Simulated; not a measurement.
**Phonon-limited resistivity of CrPdO2 (R-3m)**

Wanted: the electron–phonon coupling λ, α²F(ω) and the phonon-limited resistivity of CrPdO2 (R-3m), on meshes from cheap to dear.

Method: DFT PBEsol, scalar-relativistic, plane waves, PAW.

**What experiment says.**

For PdCrO2 (average of three measurements on two single crystals), “Quantum Oscillations and Magnetic Reconstruction in the Delafossite PdCrO2” (2015, arxiv:1504.08104) gives, by transport on bar-shaped crystals: in-plane resistivity at 295 K (in-plane resistivity at room temperature) 8.2 ± 1 μΩ cm.

“Critical behavior of the metallic triangular-lattice Heisenberg antiferromagnet PdCrO2” (2009, arxiv:0903.5206) reports for PdCrO2, by low-temperature specific heat (sintered pressed pellet): Sommerfeld coefficient γ (electronic specific-heat coefficient in the antiferromagnetic state …) 1.4 ± 0.2 mJ/(mol K²).

### Step 1. Starting point

Symmetry: R-3m, No. 166, trigonal system. Conventional cell: a = 2.944 Å, b = 2.944 Å, c = 18.058 Å, α = 90.00°, β = 90.00°, γ = 120.00°. Nearest to Cr lie 6 O at 1.97 Å. Nearest to Pd lie 2 O at 2.01 Å. O has 3 Cr at 1.97 Å and 1 Pd at 2.01 Å nearest. Farther neighbours and most contacts between anions are not listed.

### Step 2. Relaxing cell and atoms

Lattice constant and positions set the bands and the force constants, so the cell is relaxed first.

input.yaml

```yaml
crystal:
  lattice:
    - [1.4720562901, 0.8498920953, 6.0193976397]
    - [-1.4720562901, 0.8498920953, 6.0193976397]
    - [0.0, -1.6997841907, 6.0193976397]
  atoms:
    - { symbol: Cr, position: [0.5, 0.5, 0.5], spin: 2.53 }
    - { symbol: Pd, position: [0.0, 0.0, 0.0] }
    - { symbol: O, position: [0.88867409, 0.88867409, 0.88867409] }
    - { symbol: O, position: [0.11132591, 0.11132591, 0.11132591] }
kpoints:
  mp_grid: { grid: [12, 12, 12] }
hamiltonian:
  xc: pbesol
scf:
  occupations: { method: gaussian, width: 0.1 }
output:
  forces: true
  stress: true
  eigenvalues: true
  populations: true
  write_density: true
  write_potential: true
  elf: true
  volumetric_format: npy
magnetization:
  spin_polarized: true
relax:
  adjacent_minimum: "off"
  f_tol: 0.005
  max_steps: 80
  cell: { stress_tol: 0.05 }
```

On the command line:

```sh
$ dft run input.yaml --threads 4 --pin off --max-ram 16384MiB --backend cpu --events-out ev --progress --plain --runs-dir out
```

Numbers of over 12 decimals in the logs are rounded to 6 here.

Log:

```text
basis.fft_grid_basis auto: the FFT boxes are laid along the combinations [[1, -1, 0], [0, 1, 0], [0, -1, 1]] of the cell's own vectors, 2.944, 6.255 and 2.944 Å long. The dense box has 20×45×20 points. Along the cell's own vectors, as sized, it would have 45×45×45, 5.06 times as many. Of the 12 symmetry operations that the crystal satisfies within crystal.symmetry.tolerance (time reversal apart; of a slab, those that [...]
Engine: dft, aarch64-unknown-linux-gnu
Pseudopotentials: kind: paw
Pseudopotential: Cr, paw, valence charge 14, recommended cutoff 420 eV (normal), Cr.paw
Pseudopotential: Pd, paw, valence charge 18, recommended cutoff 420 eV (normal), Pd.paw
Pseudopotential: O, paw, valence charge 6, recommended cutoff 420 eV (normal), O.paw
Functional definition: PBEsol
  exchange = pbesol_x
  correlation = pbesol_c
Crystal: 4 atoms, lattice volume = 45.185 Å³
Basis set: ecut = 420 eV, 885 PW (Γ), FFT grids on a1−a2, a2, −a2+a3, exchange–correlation on 40×90×40 points (8 copies of the dense FFT grid, shifted against one another)
Bands: 28, of which v1, the nominal top of the filled ones, is band 22 counted from 1 (21 counted from 0)
Symmetry: 12 space group operations
Space group: R-3m (ITA 166), of the structure as read, at distance tolerance 3.6e-5 Å
Magnetic group: BNS 166.97 (UNI 1327), of the structure as read, at distance tolerance 3.6e-5 Å
k-points: 189 of 1728
Non-local potential: Cr, projectors of the file, l = 0: 3, l = 1: 2, l = 2: 3, l = 3: 1
Non-local potential: Pd, projectors of the file, l = 0: 2, l = 1: 2, l = 2: 2, l = 3: 1
Non-local potential: O, projectors of the file, l = 0: 2, l = 1: 2, l = 2: 1
PAW form: soft (Blöchl's): semilocal exchange-correlation on the pseudo side does not see the compensation charge
PAW frozen core: Cr, regenerated for the run's functional, and the local potential with it (the file was generated under x = pbe(κ = 0.804, μ = 0.219515), c = pbe(β = 0.066725))
PAW frozen core: Pd, regenerated for the run's functional, and the local potential with it (the file was generated under x = pbe(κ = 0.804, μ = 0.219515), c = pbe(β = 0.066725))
PAW frozen core: O, regenerated for the run's functional, and the local potential with it (the file was generated under x = pbe(κ = 0.804, μ = 0.219515), c = pbe(β = 0.066725))
PAW one-centre angular grid: Cr, 590 points (default); XC on 64 Gauss nodes
PAW one-centre angular grid: Pd, 590 points (default); XC on 64 Gauss nodes
PAW one-centre angular grid: O, 110 points (default); XC on 64 Gauss nodes
Initial density: superposition of atomic densities (chi_scale 0.1, normalization cell, long waves kept (reshape's long-wave potential 0.23 eV rms))
Starting moments: Σ|m| = 2.53 μB on 1 of 4 sites
Initial wavefunctions: pseudopotential atomic-orbital guess
Functional: x = pbesol(κ = 0.804, μ = 0.123457), c = pbesol(β = 0.046)
SCF iter   1: F=—  HF=-11379.098322 eV  |F-HF|=—  |Δ(HF+E_count)|=         —  Δρ=7.42e-2 (↑7.42e-2 ↓6.41e-2)  dr2=7.83e0  dr2_m=4.65e-1  M=2.799 μB ∫|m|=2.801 μB  β_m=0.30  ethr=3.10e-3  ⟨swp⟩=4.8  Hψ=35795  notcnv=0
Mixer restart at iter 1: flushing history
preconditioner: auto → Kerker (q_TF=auto, 2.716 Å⁻¹)  [metal: Δε(μ)=0.006 eV  Ē_g=9.372 eV  σ=0.100 eV  W_gap=0.03  n_scr=16 (ndim 8)  ℏωp=29.2 eV  f_vac=0.000  D(μ)=1.48/eV (n_scr^D=4)]
spin=Collinear: Kerker preconditioning applied to the charge; magnetization (m = ρ↑ − ρ↓) channel mixes plain (no charge-response kernel on spin).
SCF iter   2: F=—  HF=-11378.156375 eV  |F-HF|=—  |Δ(HF+E_count)|=   9.42e-1  Δρ=4.21e-2 (↑4.21e-2 ↓4.10e-2)  dr2=1.39e0  dr2_m=2.85e-1  M=2.837 μB ∫|m|=2.858 μB  β_m=0.45  ethr=3.10e-3  ⟨swp⟩=2.0  Hψ=17926  notcnv=0  defer=276
SCF iter   3: F=—  HF=-11377.882835 eV  |F-HF|=—  |Δ(HF+E_count)|=   2.74e-1  Δρ=1.77e-2 (↑1.65e-2 ↓1.77e-2)  dr2=1.65e-1  dr2_m=6.41e-2  M=2.821 μB ∫|m|=2.880 μB  β_m=0.59  ethr=3.10e-3  ⟨swp⟩=2.1  Hψ=15757  notcnv=0  defer=252
SCF iter   4: F=—  HF=-11377.876913 eV  |F-HF|=—  |Δ(HF+E_count)|=         —  Δρ=4.20e-3 (↑2.76e-3 ↓4.20e-3)  dr2=1.02e-2  dr2_m=1.83e-3  M=2.810 μB ∫|m|=2.917 μB  β_m=0.59  ethr=3.74e-4  ⟨swp⟩=2.5  Hψ=18933  notcnv=0  defer=252
Mixer restart at iter 4: flushing history
SCF iter   5: F=—  HF=-11377.877427 eV  |F-HF|=—  |Δ(HF+E_count)|=   5.14e-4  Δρ=2.17e-3 (↑2.17e-3 ↓2.00e-3)  dr2=1.61e-3  dr2_m=1.21e-3  M=2.820 μB ∫|m|=2.932 μB  β_m=0.80  ethr=2.31e-5  ⟨swp⟩=1.7  Hψ=14119  notcnv=0  defer=252
SCF iter   6: F=—  HF=-11377.877231 eV  |F-HF|=—  |Δ(HF+E_count)|=   1.96e-4  Δρ=9.00e-4 (↑9.00e-4 ↓7.92e-4)  dr2=1.19e-3  dr2_m=4.57e-5  M=2.813 μB ∫|m|=2.932 μB  β_m=0.79  ethr=3.65e-6  ⟨swp⟩=2.0  Hψ=18280  notcnv=0  defer=252
SCF iter   7: F=—  HF=-11377.877205 eV  |F-HF|=—  |Δ(HF+E_count)|=   2.62e-5  Δρ=5.50e-4 (↑5.50e-4 ↓3.21e-4)  dr2=3.44e-4  dr2_m=2.46e-5  M=2.822 μB ∫|m|=2.941 μB  β_m=0.87  ethr=2.70e-6  ⟨swp⟩=2.7  Hψ=18138  notcnv=0  defer=252
SCF iter   8: F=—  HF=-11377.877192 eV  |F-HF|=—  |Δ(HF+E_count)|=   1.28e-5  Δρ=2.37e-4 (↑2.37e-4 ↓1.11e-4)  dr2=6.03e-5  dr2_m=2.52e-6  M=2.820 μB ∫|m|=2.940 μB  β_m=0.82  ethr=7.81e-7  ⟨swp⟩=1.0  Hψ=10688  notcnv=0  defer=252
SCF iter   9: F=—  HF=-11377.877507 eV  |F-HF|=—  |Δ(HF+E_count)|=   3.14e-4  Δρ=9.66e-5 (↑9.66e-5 ↓5.21e-5)  dr2=7.61e-6  dr2_m=4.85e-7  M=2.819 μB ∫|m|=2.939 μB  β_m=0.87  ethr=1.37e-7  ⟨swp⟩=2.1  Hψ=16005  notcnv=0  defer=252
SCF iter  10: F=—  HF=-11377.877508 eV  |F-HF|=—  |Δ(HF+E_count)|=   1.13e-6  Δρ=5.47e-5 (↑5.47e-5 ↓3.52e-5)  dr2=4.48e-6  dr2_m=1.27e-7  M=2.819 μB ∫|m|=2.939 μB  β_m=0.94  ethr=1.73e-8  ⟨swp⟩=2.5  Hψ=17674  notcnv=0  defer=252
SCF iter  11: F=—  HF=-11377.877507 eV  |F-HF|=—  |Δ(HF+E_count)|=   1.61e-7  Δρ=1.61e-5 (↑1.61e-5 ↓7.67e-6)  dr2=3.08e-7  dr2_m=1.79e-8  M=2.819 μB ∫|m|=2.940 μB  β_m=0.87  ethr=1.02e-8  ⟨swp⟩=1.5  Hψ=13395  notcnv=0  defer=252
SCF iter  12: F=-11377.877507 eV  HF=-11377.877507 eV  |F-HF|=2.86e-8  |Δ(HF+E_count)|=   3.42e-8  Δρ=5.38e-6 (↑5.38e-6 ↓3.85e-6)  dr2=3.75e-8  dr2_m=2.06e-9  M=2.819 μB ∫|m|=2.940 μB  ethr=2.27e-10  ⟨swp⟩=9.0  Hψ=63637  notcnv=0
SCF 1 converged in 12 iterations: F = -11377.877507 eV  dr2 = 3.75e-8
  greatest PAW one-centre occupation: 1.000 electrons in one spin orbital (limit 2), on the Cr atom at site 0 (counted from 0), in its partial waves of l = 0
relax step   1: F+E_penalty+E_count = -11377.87750742 eV  Δ(F+E_penalty+E_count) = +0.000e0 eV  max|allowed force component| = 1.930e-1 eV/Å  Δτ_max = 0.0000 Å  P = -4.930 GPa  Ω = 45.185 Å³  (12 SCF iters, dr2 threshold 1.00e-7 eV, accepted)
Crystal: 4 atoms, lattice volume = 44.436 Å³
[...]
SCF iter   9: F=-11377.899110 eV  HF=-11377.899110 eV  |F-HF|=8.41e-8  |Δ(HF+E_count)|=   7.96e-8  Δρ=8.57e-6 (↑8.57e-6 ↓3.02e-6)  dr2=8.69e-8  dr2_m=4.00e-9  M=2.807 μB ∫|m|=2.913 μB  ethr=2.27e-10  ⟨swp⟩=6.1  Hψ=58615  notcnv=0
SCF 3 converged in 9 iterations: F = -11377.899110 eV  dr2 = 8.69e-8
relax step   3: F+E_penalty+E_count = -11377.89911029 eV  Δ(F+E_penalty+E_count) = -3.450e-3 eV  max|allowed force component| = 2.662e-2 eV/Å  Δτ_max = 0.0035 Å  P = +0.068 GPa  Ω = 44.114 Å³  energy of the carried Pulay correction = +4.350e-3 eV  (9 SCF iters, dr2 threshold 4.00e-7 eV, accepted)
[...]
relax step   4: F+E_penalty+E_count = -11377.89906973 eV  Δ(F+E_penalty+E_count) = +4.057e-5 eV  max|allowed force component| = 6.357e-3 eV/Å  Δτ_max = 0.0010 Å  P = +0.020 GPa  Ω = 44.132 Å³  energy of the carried Pulay correction = +4.276e-3 eV  (6 SCF iters, dr2 threshold 4.43e-8 eV, accepted)
[...]
relax step   5: F+E_penalty+E_count = -11377.89904827 eV  Δ(F+E_penalty+E_count) = +2.145e-5 eV  max|allowed force component| = 3.270e-4 eV/Å  Δτ_max = 0.0003 Å  P = +0.000 GPa  Ω = 44.138 Å³  energy of the carried Pulay correction = +4.252e-3 eV  (7 SCF iters, accepted)
[...]
relax step   6: F+E_penalty+E_count = -11377.89530868 eV  Δ(F+E_penalty+E_count) = +3.740e-3 eV  max|allowed force component| = 2.781e-4 eV/Å  Δτ_max = 0.0000 Å  P = -0.144 GPa  Ω = 44.138 Å³  stress off target by 1.54e-1 GPa  SCF on the basis re-selected at this cell (its energy is not comparable with the rows above)  (11 SCF iters)
[...]
relax step   7: F+E_penalty+E_count = -11377.89545439 eV  Δ(F+E_penalty+E_count) = -1.457e-4 eV  max|allowed force component| = 2.469e-4 eV/Å  Δτ_max = 0.0002 Å  P = -0.002 GPa  Ω = 44.106 Å³  energy of the carried Pulay correction = +1.315e-4 eV  (7 SCF iters, dr2 threshold 5.92e-8 eV, accepted)
iter 1 solved again at ethr=5.66e-8 eV; its pass at ethr=3.10e-3 eV (dr2=2.49e-5 eV) is discarded
SCF iter   1: F=—  HF=-11377.895316 eV  |F-HF|=—  |Δ(HF+E_count)|=         —  Δρ=4.05e-6 (↑3.82e-6 ↓4.05e-6)  dr2=5.15e-9  dr2_m=4.97e-10  M=2.806 μB ∫|m|=2.912 μB  β_m=0.65  ethr=5.66e-8  ⟨swp⟩=3.2  Hψ=66524  notcnv=0
SCF iter   2: F=—  HF=-11377.895315 eV  |F-HF|=—  |Δ(HF+E_count)|=   7.01e-7  Δρ=3.18e-6 (↑3.18e-6 ↓2.89e-6)  dr2=1.50e-8  dr2_m=3.06e-10  M=2.806 μB ∫|m|=2.912 μB  β_m=0.30  ethr=1.17e-11  ⟨swp⟩=3.0  Hψ=22496  notcnv=0
SCF iter   3: F=—  HF=-11377.895315 eV  |F-HF|=—  |Δ(HF+E_count)|=   2.22e-9  Δρ=1.91e-6 (↑1.91e-6 ↓1.70e-6)  dr2=3.08e-9  dr2_m=2.01e-10  M=2.806 μB ∫|m|=2.912 μB  β_m=0.27  ethr=1.17e-11  ⟨swp⟩=2.0  Hψ=15819  notcnv=0
SCF iter   4: F=—  HF=-11377.895315 eV  |F-HF|=—  |Δ(HF+E_count)|=  1.11e-10  Δρ=9.64e-7 (↑9.58e-7 ↓9.64e-7)  dr2=2.15e-10  dr2_m=2.29e-11  M=2.806 μB ∫|m|=2.912 μB  β_m=0.33  ethr=7.00e-12  ⟨swp⟩=1.0  Hψ=10591  notcnv=0
SCF iter   5: F=—  HF=-11377.895315 eV  |F-HF|=—  |Δ(HF+E_count)|=  3.09e-10  Δρ=3.71e-7 (↑3.71e-7 ↓3.36e-7)  dr2=3.82e-11  dr2_m=6.80e-12  M=2.806 μB ∫|m|=2.912 μB  β_m=0.38  ethr=1.00e-12  ⟨swp⟩=1.7  Hψ=13216  notcnv=0
SCF iter   6: F=—  HF=-11377.895315 eV  |F-HF|=—  |Δ(HF+E_count)|=  4.73e-11  Δρ=8.32e-8 (↑8.32e-8 ↓8.14e-8)  dr2=1.76e-12  dr2_m=1.17e-12  M=2.806 μB ∫|m|=2.912 μB  β_m=0.41  ethr=1.00e-12  ⟨swp⟩=1.0  Hψ=10584  notcnv=0
SCF iter   7: F=—  HF=-11377.895315 eV  |F-HF|=—  |Δ(HF+E_count)|=  1.46e-11  Δρ=1.56e-7 (↑1.56e-7 ↓1.12e-7)  dr2=5.15e-11  dr2_m=1.31e-12  M=2.806 μB ∫|m|=2.912 μB  β_m=0.68  ethr=1.00e-12  ⟨swp⟩=1.0  Hψ=10584  notcnv=0
SCF iter   8: F=-11377.895315 eV  HF=-11377.895315 eV  |F-HF|=7.28e-12  |Δ(HF+E_count)|=  3.64e-12  Δρ=5.69e-8 (↑5.69e-8 ↓4.04e-8)  dr2=6.67e-12  dr2_m=1.76e-13  M=2.806 μB ∫|m|=2.912 μB  ethr=1.00e-12  ⟨swp⟩=3.5  Hψ=35826  notcnv=0
SCF 8 converged in 8 iterations: F = -11377.895315 eV  dr2 = 6.67e-12
relax step   8: F+E_penalty+E_count = -11377.89531484 eV  Δ(F+E_penalty+E_count) = +1.396e-4 eV  max|allowed force component| = 1.643e-4 eV/Å  Δτ_max = 0.0000 Å  P = -0.005 GPa  Ω = 44.106 Å³  stress off target by 5.53e-3 GPa  SCF on the basis re-selected at this cell (its energy is not comparable with the rows above)  (8 SCF iters)
basis re-selected at this cell: Δ(F+E_penalty+E_count) = +1.396e-4 eV, ΔP = -0.003 GPa vs the last step (what re-selecting the basis moved, of the pressure what is left beyond the Pulay correction that the steps carried, after the strain that the cell walked since its last selection, with what the two solves' SCF thresholds leave and, on support functions, any second-order correction that the steps lacked; it is no m [...]
SCF converged after 8 iterations
Magnetization: 2.8058 μB (23.4029 up, 20.5971 down)
Absolute magnetization: 2.9140 μB (∫|ρ↑−ρ↓|, with the PAW one-centre terms)
Spin contamination: 0.1149 ħ² per cell (⟨S²⟩ above its minimum at these occupations)
Per-site moments (μB) at R_I (Å): [(2.264844, 0.805926), (-0.00959338, 0.824627), (0.00845994, 0.805926), (0.00845994, 0.805926)]
Free energy (F): -11377.895315 eV
Harris-Foulkes:  -11377.895315 eV  (|F-HF|=7.28e-12)
Internal energy: -11377.889871 eV  (E = F + TS)
E sigma→0 (E₀):  -11377.892593 eV
Entropy (-TS):   -0.005444 eV (-1.361 meV/atom)
Fermi energy:    14.108668 eV
--- Per-component energies (eV) ---
  E_band       = -415.194786
  E_kinetic    = 1203.524706
  E_local      = -4142.368249  (includes V_loc(G=0)·N_el)
  E_nonlocal   = 399.764345
  E_hartree    = 1668.357733
  E_xc         = -449.660427
  E_vxc        = -572.705507  (∫ρ·V_xc dr)
  E_paw        = -5157.978785  (= ΣΔE_a)
  E_vpaw       = -640.131206  (= ΣTr[D̂ρ^β])
  E_aug_tail   = 0.005679  (compensation charges beyond the density's cutoff)
  E_ewald      = -4900.067971
  E_core_change = 0.533099  (= ΣΔE_core)
  E_smearing   = -0.005444  (= −TS)
  E_closure    = -0.000000  (closes the sum)
  Σ components = -11377.895315   (vs F -11377.895315, Δ=0.00e0)
--- Forces (eV/Å), atoms counted from 1 ---
  atom   1  Cr     0.00000000     0.00000000    -0.00000000
  atom   2  Pd     0.00000000     0.00000000    -0.00000000
  atom   3  O     -0.00000000    -0.00000000     0.00016432
  atom   4  O      0.00000000     0.00000000    -0.00016432
  max |Σ_I F_I| component: 2.71e-20 eV/Å
--- Stress (GPa, compression-positive) ---
       -0.004558       0.000000       0.000000
        0.000000      -0.004558       0.000000
        0.000000       0.000000      -0.005533
  P = ⅓ Tr σ = -0.0049 GPa (-0.049 kbar)
--- Band table (eV; the first three rows and the last of 378) ---
  k-point 0 ↑: bands = [... 18 lower, 11.7313, 12.4756, 12.4756, 12.9739, 12.9739, 13.4273, 16.9361, 17.1958, ... 2 higher]
  k-point 1 ↑: bands = [... 18 lower, 11.8545, 12.3946, 12.4805, 13.0544, 13.1538, 13.4531, 16.9547, 17.0943, ... 2 higher]
  k-point 2 ↑: bands = [... 18 lower, 12.1712, 12.1750, 12.4864, 13.1709, 13.5036, 13.5555, 16.5992, 17.0263, ... 2 higher]
  k-point 188 ↓: bands = [... 18 lower, 11.7230, 13.3604, 13.3604, 15.6461, 15.6461, 16.6350, 18.1499, 18.2944, ... 2 higher]
--- Relaxed structure (6 steps of the walk, 6 accepted, 2 SCFs on fresh bases) ---
  F+E_penalty+E_count = -11377.89531484 eV   max|allowed force component| = 1.643e-4 eV/Å   (the final SCF, on the basis selected at the relaxed cell)
  cell:  # Å, volume = 44.1063 Å³
    - [1.460018, 0.842942, 5.973011]
    - [-1.460018, 0.842942, 5.973011]
    - [0, -1.685884, 5.973011]
  atoms:
    - { symbol: Cr, position: [0.5, 0.5, 0.500000] }
    - { symbol: Pd, position: [0, 0, 0] }
    - { symbol: O, position: [0.888437, 0.888437, 0.888437] }
    - { symbol: O, position: [0.111563, 0.111563, 0.111563] }
--- Löwdin populations: 4 sites ---
  site symbol       q [e]    m [muB]
     0     Cr     12.9291     2.7092
     1     Pd     17.0972    -0.0115
     2      O      6.7641     0.0219
     3      O      6.7641     0.0219
  spilling = 0.010124 (of n_electrons = 44.000000)
```

Elapsed: 73 s, on 4 threads of Arm Neoverse V1, shared host; peak memory 0.68 GiB; 4.6 min of CPU time.

Step by step:

```tsv
step	energy less that of the first step (eV)	largest force component (eV/Å)	pressure (GPa)	volume (Å³)
1	0.0000	0.1930	-4.93	45.18
2	-0.0182	0.1312	-1.61	44.44
3	-0.0216	0.0266	0.07	44.11
4	-0.0216	0.0064	0.02	44.13
5	-0.0215	0.0003	0.00	44.14
6*	-0.0178	0.0003	-0.14	44.14
7	-0.0179	0.0002	0.00	44.11
8*	-0.0178	0.0002	0.00	44.11
```

Relaxation steps marked * repeat the geometry before them on a plane-wave basis chosen anew for their cell, so energy and pressure can jump there.

Forces are held to the 12 operations that the run works with; a distortion that breaks them can't arise in this run.

```tsv
conventional cell, symmetrised	before	after	change
a (Å)	2.944	2.920	-0.8 %
b (Å)	2.944	2.920	-0.8 %
c (Å)	18.058	17.919	-0.8 %
volume (Å³/atom)	11.30	11.03	-2.4 %
```

Final coordinates:

```xyz
4
Lattice="1.4600 0.8429 5.9730 -1.4600 0.8429 5.9730 0.0000 -1.6859 5.9730" Properties=species:S:1:pos:R:3 pbc="T T T"
Cr    0.0000    0.0000    8.9595
Pd    0.0000    0.0000    0.0000
O     0.0000    0.0000   15.9199
O     0.0000    0.0000    1.9991
```

This step gave:

```
magnetization          : 2.806 μB
absolute magnetization : 2.914 μB
site moments           : 2.265, -0.009593, 0.008460, 0.008460 μB
pressure               : -0.004883 GPa
volume per atom        : 11.03 Å³/atom
metallic on mesh       : yes
gap on the k-mesh      : 0 eV
```

Spin density in the ac plane of the conventional cell at fractional y = 0.000, with atoms of Cr and Pd and O within 0.2 Å of it.

Values in e/Å³, 24 rows by 14 columns, each cell a mean:
```
0.0 0.0 0.0 0.0 0.0 0.0 0.0 0.0 0.0 0.0 0.0 0.0 0.0 0.0
0.0 0.0 0.0 0.0 0.0 0.0 0.0 0.0 0.0 0.0 0.0 0.0 0.0 0.0
0.0 0.0 0.0 0.0 0.0 0.0 0.0 0.0 0.0 0.0 0.0 0.0 0.0 0.0
0.0 0.0 0.0 0.0 0.1 0.1 0.2 0.2 0.2 0.1 0.1 0.0 0.0 0.0
0.0 0.0 0.0 0.0 0.1 0.1 0.1 0.1 0.1 0.1 0.1 0.0 0.0 0.0
0.0 0.0 0.0 0.0 0.0 0.0 0.0 0.0 0.0 0.0 0.0 0.0 0.0 0.0
0.0 0.0 0.0 0.0 0.0 0.0 0.0 0.0 0.0 0.0 0.0 0.0 0.0 0.0
0.0 0.0 0.0 0.0 0.0 0.0 0.0 0.0 0.0 0.0 0.0 0.0 0.0 0.0
0.0 0.0 0.0 0.0 0.0 0.0 0.0 0.0 0.0 0.0 0.0 0.0 0.0 0.0
0.0 0.0 0.0 0.0 0.0 0.0 0.0 0.0 0.0 0.0 0.0 0.0 0.0 0.0
0.3 0.2 0.1 0.1 0.0 0.0 0.0 0.0 0.0 0.0 0.0 0.1 0.1 0.2
2.8 2.1 1.1 0.5 0.2 0.1 0.0 0.0 0.0 0.1 0.2 0.6 1.3 2.3
1.9 1.4 0.7 0.3 0.1 0.0 0.0 0.0 0.0 0.1 0.2 0.4 0.9 1.6
0.1 0.1 0.1 0.0 0.0 0.0 0.0 0.0 0.0 0.0 0.0 0.0 0.1 0.1
0.0 0.0 0.0 0.0 0.0 0.0 0.0 0.0 0.0 0.0 0.0 0.0 0.0 0.0
0.0 0.0 0.0 0.0 0.0 0.0 0.0 0.0 0.0 0.0 0.0 0.0 0.0 0.0
0.0 0.0 0.0 0.0 0.0 0.0 0.0 0.0 0.0 0.0 0.0 0.0 0.0 0.0
0.0 0.0 0.0 0.0 0.0 0.0 0.0 0.0 0.0 0.0 0.0 0.0 0.0 0.0
0.0 0.0 0.0 0.0 0.0 0.0 0.0 0.0 0.0 0.0 0.0 0.0 0.0 0.0
0.0 0.0 0.0 0.0 0.1 0.1 0.1 0.1 0.1 0.1 0.1 0.0 0.0 0.0
0.0 0.0 0.0 0.0 0.0 0.1 0.2 0.2 0.1 0.1 0.0 0.0 0.0 0.0
0.0 0.0 0.0 0.0 0.0 0.0 0.0 0.0 0.0 0.0 0.0 0.0 0.0 0.0
0.0 0.0 0.0 0.0 0.0 0.0 0.0 0.0 0.0 0.0 0.0 0.0 0.0 0.0
0.0 0.0 0.0 0.0 0.0 0.0 0.0 0.0 0.0 0.0 0.0 0.0 0.0 0.0
```
Columns run along a (2.9 Å), rows up along c (17.9 Å), edges of the conventional cell, whose origin can differ from the input's. Atoms in or near the plane, at fractional coordinates: Cr at (0.00, 0.50), Pd at (0.00, 0.00), O at (0.00, 0.89), O at (0.00, 0.11).

Valence density in the ac plane of the conventional cell at fractional y = 0.000, with atoms of Cr and Pd and O within 0.2 Å of it. It is the smooth field of the valence electrons, not physical close to the nuclei.

Ten steps, logarithmic in the rise over the least value, from '0' (0 e/Å³) to '9' (14 e/Å³), each cell a mean:
```
88764211124688
54431100012345
87653211123578
55432233322345
00112333322110
00011233321000
00001112111000
11122344432111
01112334332110
00001111111000
33222233322223
99853222224689
98753222223578
11112223221111
00001112111000
11122344432111
01112334332110
00001111111000
00012233321100
11112333322111
66543222223456
87643110123567
54431100012344
99864211135789
```
Columns run along a (2.9 Å), rows up along c (17.9 Å), edges of the conventional cell, whose origin can differ from the input's. Atoms in or near the plane, at fractional coordinates: Cr at (0.00, 0.50), Pd at (0.00, 0.00), O at (0.00, 0.89), O at (0.00, 0.11).

ELF in the ac plane of the conventional cell at fractional y = 0.000, with atoms of Cr and Pd and O within 0.2 Å of it. It is the smooth field of the valence electrons, not physical close to the nuclei.

Ten even steps from '0' (0.03) to '9' (0.83), each cell a mean:
```
44543211123554
55542100013455
57996310137987
66642112113566
00012233321100
00013566643100
00001122211000
11122344332211
11122333322111
00011222221000
22113567652112
99742223212579
87532244322368
11113566643111
00011122211000
11122334332211
11112333332111
00001222221000
00013566653100
11111122211111
77763211124677
67886310137887
44432100012344
44554221224554
```
Columns run along a (2.9 Å), rows up along c (17.9 Å), edges of the conventional cell, whose origin can differ from the input's. Atoms in or near the plane, at fractional coordinates: Cr at (0.00, 0.50), Pd at (0.00, 0.00), O at (0.00, 0.89), O at (0.00, 0.11).

The largest force is now 1.6e-4 eV/Å and the largest stress component 0.0055 GPa.

(Part 1 of 4 ends here.)

[Logs are printed without paths, hosts, clocks, repeated set-up lines and the standing remarks that a program may print on its own settings, such as how far it seeks lower states.]

[Hosts, paths, dates, database ids (printed as entryN), source tags and the programs' standing remarks are cut or masked in the printed files.]
